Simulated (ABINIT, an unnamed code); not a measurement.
# YbP: heat capacity C_V against temperature, fitted and tested on a withheld row

System: YbP, 1 Yb and 1 P in the cell, space group Fm-3m. Cell as run: a = 3.878, b = 3.878, c = 3.878 Å, angles 60.0, 60.0, 60.0°, 2 atoms.

Method: DFT PBEsol, scalar-relativistic, plane waves, PseudoDojo norm-conserving, 4f in core pseudopotentials (the lanthanide files made for PBE) (ABINIT 10.8.3). Settings shared by all rows: cutoff 19 Ha, 8×8×8 k-mesh, nonlocal form Legendre, Gaussian occupations, smearing width 0.01 Ha, 2×2×2 q-mesh, DOS mesh 14×14×14. The base run prints -3.6 GPa, mostly the error of a finite basis; the relaxation, with a smoothed and higher cutoff, had brought the cell to rest. An error of this size shows a cutoff that is short for these files. These are harmonic frequencies at zero temperature: anharmonic shifts and linewidths and thermal expansion are left out. Spin-orbit coupling is left out, which can matter for the heavy elements here. The cutoff lies under the value recommended for these files.

Harmonic thermodynamic functions per atom, summed over the density of states scaled to three modes an atom; melting is ignored.

The table, with one value held back:

| temperature (K) | heat capacity C_V (J/mol-atom/K) |
| --- | --- |
| 0 | 0.00 |
| 50 | 6.62 |
| 100 | 14.21 |
| 200 | 20.94 |
| 300 | 22.99 |
| 400 | 23.81 |
| 500 | ? |
| 600 | 24.43 |
| 700 | 24.56 |
| 800 | 24.65 |
| 900 | 24.71 |
| 1000 | 24.76 |

Q: What heat capacity C_V should the row at temperature = 500 K hold? Fit a suitable law to the other rows.

**Law.** At high temperature the harmonic heat capacity approaches 3R as C_V = 3R (1 − Θ²/20T² + b/T⁴), a parabola in 1/T², with Θ the second-moment Debye temperature. Only rows above 0.85 × 3R are used. In symbols, C_V = c0 + c1 w + c2 w², w = 10⁴/T², with heat capacity C_V in J/mol-atom/K.

**Fit.** Least squares on 7 rows gives c0 = 24.9432, c1 = -18.8632 and c2 = 11.5715.

| temperature (K) | w | computed | fit | computed − fit |
| --- | --- | --- | --- | --- |
| 300 | 0.11111 | 22.99 | 22.990 | 0.000 |
| 400 | 0.0625 | 23.81 | 23.809 | 0.001 |
| 600 | 0.027778 | 24.43 | 24.428 | 0.002 |
| 700 | 0.020408 | 24.56 | 24.563 | -0.003 |
| 800 | 0.015625 | 24.65 | 24.651 | -0.001 |
| 900 | 0.012346 | 24.71 | 24.712 | -0.002 |
| 1000 | 0.01 | 24.76 | 24.756 | 0.004 |

The intercept, 24.94, stands against 3R = 24.94 J/(mol K). From the linear term, Θ = √(−20 × 10⁴ c1 / c0) = 389 K.

**Prediction.** At temperature = 500 K, w = 0.04, so the law predicts 24.207 J/mol-atom/K. The computed value is 24.21 J/mol-atom/K, within one unit of its last digit of the prediction. The row lies between fitted rows, so this is an interpolation. The miss is of the size of the rounding of the printed values.

Wall times in the study that this comes from, which may hold more runs than are used here (ABINIT, PBEsol, YbP, 2 atoms, k-mesh 8×8×8, cutoff 19 Ha), on shared hosts:

| run | q-mesh | hardware | wall time |
| --- | --- | --- | --- |
| single point | – | 4 MPI ranks of Arm Neoverse V2 | 6.2 s |
| phonons by linear response | 2×2×2 | 4 MPI ranks of Arm Neoverse V2 | 4.6 min |
| phonon density of states | 2×2×2 | 1 thread of Arm Neoverse V2 | 0.65 s |

Each time is that of one step. Some steps read the files of earlier runs, which need not all be listed here.

[Hosts, paths, dates, database ids (printed as entryN), source tags and the programs' standing remarks are cut or masked in the printed files.]
